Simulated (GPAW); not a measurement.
## AlN: plasmons and their dispersion

What would EELS show for AlN at finite q? The cell comes from an older database entry, whose edges can differ from later determinations, mostly by under a per cent.

Program: GPAW 26.7.0. Level of theory: DFT, LDA, plane-wave PAW (GPAW data sets), scalar-relativistic, RPA, finite momentum transfer. Results are calculated unless marked as measured.

The database entry behind the starting cell differs from later determinations by our own check (inner coordinate u about 0.002 short), so it need not match the best structure at ambient conditions.

## Step 1: Starting point

Symmetry: P6_3mc, No. 186, hexagonal system. Conventional cell: a = 3.113 Å, b = 3.113 Å, c = 4.981 Å, α = 90.00°, β = 90.00°, γ = 120.00°. Nearest to Al lie 4 N at 1.89 Å. Nearest to N lie 4 Al at 1.89 Å. Farther neighbours and most contacts between anions are not listed.

Coordinates:

```xyz
4
Lattice="3.1130 0.0000 0.0000 -1.5565 2.6959 0.0000 0.0000 0.0000 4.9810" Properties=species:S:1:pos:R:3 pbc="T T T"
Al    1.5565    0.8986    2.4905
Al    0.0000    1.7973    0.0000
N     1.5565    0.8986    4.3833
N     0.0000    1.7973    1.8928
```

## Step 2: Bands for the response

At the fixed density, many empty bands are solved on the mesh of the response, since the spectrum sums over them.

This step: DFT, LDA, plane-wave PAW (GPAW data sets), scalar-relativistic, bands at fixed density (GPAW 26.7.0).

nscf.py reads:

```python
from ase.dft.bandgap import bandgap
from gpaw import GPAW, FermiDirac

calc = GPAW('gs.gpw').fixed_density(kpts={'size': (12, 12, 6), 'gamma': True}, nbands=47, convergence={'bands': 41},
                                    occupations=FermiDirac(0.001), txt='nscf.txt')
print('gap (eV)', bandgap(calc, output=None)[0])
print('direct gap (eV)', bandgap(calc, direct=True, output=None)[0])
print('top band over the Fermi level (eV)', min(calc.get_eigenvalues(kpt=k)[40] for k in range(len(calc.get_ibz_k_points()))) - calc.get_fermi_level())
calc.write('full.gpw', mode='all')
```

Run with:

```
OMP_NUM_THREADS=1 python nscf.py
```

Numbers of over 12 decimals in the logs are rounded to 6 here.

Log:

```text
Diagonalizing LCAO Hamiltonian
Converting LCAO to pw mode
convergence criteria:
- Maximum integral of absolute [eigenst]ate change: 4e-08 eV^2 / valence electron
maximum number of iterations: 150

SCF iterations
|iter     |      energy | eigst |  dens |
|iter:   1||             | +3.70 |       |
|iter:   2||             | +2.46 |       |
|iter:   3||             | +1.46 |       |
[...]
|iter:  12||             | -7.02 |       |
|iter:  13||             | -7.40 |       |
|iter:  14||             | -7.80c|       |
SCF steps: 14
  __  _  _
 | _ |_)|_||  |
 |__||  | ||/\| - 26.7.0

Versions:
  Python: 3.12.14
  ASE:    3.29.0
  Numpy:  2.5.5
  Scipy:  1.18.1
  Libxc:  7.0.0

Input parameters:
  mode=PW(ecut=500.0),
  convergence={'bands': 41},
  gpts=array([18, 18, 27]),
  kpts=MonkhorstPack(size=(12, 12, 6), gamma=True),
  maxiter=150,
  nbands=47,
  occupations=Occupations(name='fermi-dirac', width=0.001, fixmagmom=False),
  parallel={},
  xc=XC(name='LDA')

--- standard output ---
gap (eV) 4.179112
direct gap (eV) 4.179112
top band over the Fermi level (eV) 38.638553
```

The job ended after 2.3 min (1 thread of Arm Neoverse V1, shared host; peak memory 0.25 GiB).

Numbers from this step:

| Quantity | Value |
| --- | --- |
| gap on the k-mesh | 4.179 eV |
| direct gap on the mesh | 4.179 eV |

## Step 3: Loss at finite momentum

The inverse dielectric function at finite momentum is what electrons and inelastic X-rays measure.

This step: DFT, LDA, plane-wave PAW (GPAW data sets), scalar-relativistic, RPA, finite momentum transfer (GPAW 26.7.0).

eels.py reads:

```python
import numpy as np
from gpaw.response.df import DielectricFunction

df = DielectricFunction('full.gpw', frequencies={'type': 'nonlinear', 'domega0': 0.03, 'omega2': 8},
                        ecut=50,
                        eta=0.15,
                        nbands=41,
                        txt='df.txt')
for i, q_c in enumerate([[0.0833333333, 0.0000000000, 0.0000000000], [0.1666666667, 0.0000000000, 0.0000000000], [0.2500000000, 0.0000000000, 0.0000000000], [0.3333333333, 0.0000000000, 0.0000000000], [0.4166666667, 0.0000000000, 0.0000000000]]):
    df.get_eels_spectrum(xc='RPA', q_c=np.array(q_c), filename=f'eels_{i}.csv')
```

Run with:

```
OMP_NUM_THREADS=1 python eels.py
```

Log:

```text
Using integrator: PointIntegrator
NonLinearFrequencyDescriptor(from 0.000 to 61.537 eV, 491 points)
Nonperiodic BCs:  [False False False]
Using integrator: PointIntegrator
NonLinearFrequencyDescriptor(from 0.000 to 61.537 eV, 491 points)
Nonperiodic BCs:  [False False False]

Calculating chi0 body with:
    Ground state adapter containing:
    Number of spins: 1
    Number of kpoints: 864
    Number of irreducible kpoints: 100
    Number of completely occupied states: 8
    Number of partially occupied states: 8

    Linear response parametrization:
    q_c: [0.0833333333, 0.0, 0.0]
    Number of frequency points: 491
    Planewave cutoff: 50.0
    Number of bands: 41
    Number of planewaves: 35
    Broadening (eta): 0.15

Integrating chi0 body.

Symmetries of q_c:
    Direct symmetries (Uq -> q): 2
    Indirect symmetries (TUq -> q): 0
In total 2 allowed symmetries.

468 groups of equivalent kpoints. 45.833333% reduction.

Integral kind: spectral function
```

Run time: 2.3 min. Hardware: 1 thread; peak memory 0.23 GiB.

Numbers from this step:

* centre of weight of the strongest loss peak in the window: 21.29 eV

The loss function −Im 1/ε(q,E) has structure finer than the step of the table below, so its rows give means over 2.5 eV, whole bins alone (the curve runs from 0 to 36 eV). Peaks (eV: height): q = 0.19 Å⁻¹ 21.62: 3.21; q = 0.39 Å⁻¹ 21.62: 2.51; q = 0.58 Å⁻¹ 21.75: 2.11; q = 0.78 Å⁻¹ 21.48: 1.71; q = 0.97 Å⁻¹ 21.62: 1.35, 28.73: 1.18.

The momentum lies along (0.87, 0.50, 0.00). The loss function −Im 1/ε(q,E) by energy loss; means over each step:

| energy loss (eV) | q = 0.19 Å⁻¹ | q = 0.39 Å⁻¹ | q = 0.58 Å⁻¹ | q = 0.78 Å⁻¹ | q = 0.97 Å⁻¹ |
| --- | --- | --- | --- | --- | --- |
| 2.5 | 0.00215 | 0.00198 | 0.00179 | 0.00163 | 0.00148 |
| 5.0 | 0.0199 | 0.0156 | 0.0119 | 0.0108 | 0.0107 |
| 7.5 | 0.102 | 0.0984 | 0.0917 | 0.0807 | 0.0677 |
| 10.0 | 0.221 | 0.201 | 0.166 | 0.142 | 0.128 |
| 12.5 | 0.242 | 0.242 | 0.241 | 0.234 | 0.226 |
| 15.0 | 0.348 | 0.356 | 0.369 | 0.384 | 0.398 |
| 17.5 | 0.682 | 0.687 | 0.689 | 0.672 | 0.631 |
| 20.0 | 2.10 | 1.90 | 1.61 | 1.30 | 1.02 |
| 22.5 | 2.22 | 2.07 | 1.84 | 1.54 | 1.24 |
| 25.0 | 1.10 | 1.12 | 1.12 | 1.06 | 0.925 |
| 27.5 | 0.822 | 0.866 | 0.942 | 1.02 | 1.05 |
| 30.0 | 0.574 | 0.631 | 0.717 | 0.814 | 0.902 |
| 32.5 | 0.432 | 0.463 | 0.523 | 0.593 | 0.667 |

## Step 4: Summary of results

```yaml
centre_of_weight_of_the_strongest_loss_peak_in_the_window: 21.3 eV
```

**Reading.** At q = 0.19 Å⁻¹ the loss function has distinct maxima near 21.6 eV. Loss at finite momentum: the centre of weight of the main loss peak, taken over the points above half height, moves from 21.3 eV at q = 0.19 Å⁻¹ to 21.7 eV at 0.58 Å⁻¹. Heights and fine structure depend on the k-mesh and the broadening typed. The window ends at 36 eV, and stronger loss can lie above it. Excitons are missing, and the LDA gap sets the onset of loss too low as a rule.

[Machine, clock and banner lines and Python warnings are left out of the logs.]

[Logs are printed without paths, hosts, clocks, repeated set-up lines and the standing remarks that a program may print on its own settings, such as how far it seeks lower states.]

[Hosts, paths, dates, database ids (printed as entryN), source tags and the programs' standing remarks are cut or masked in the printed files.]
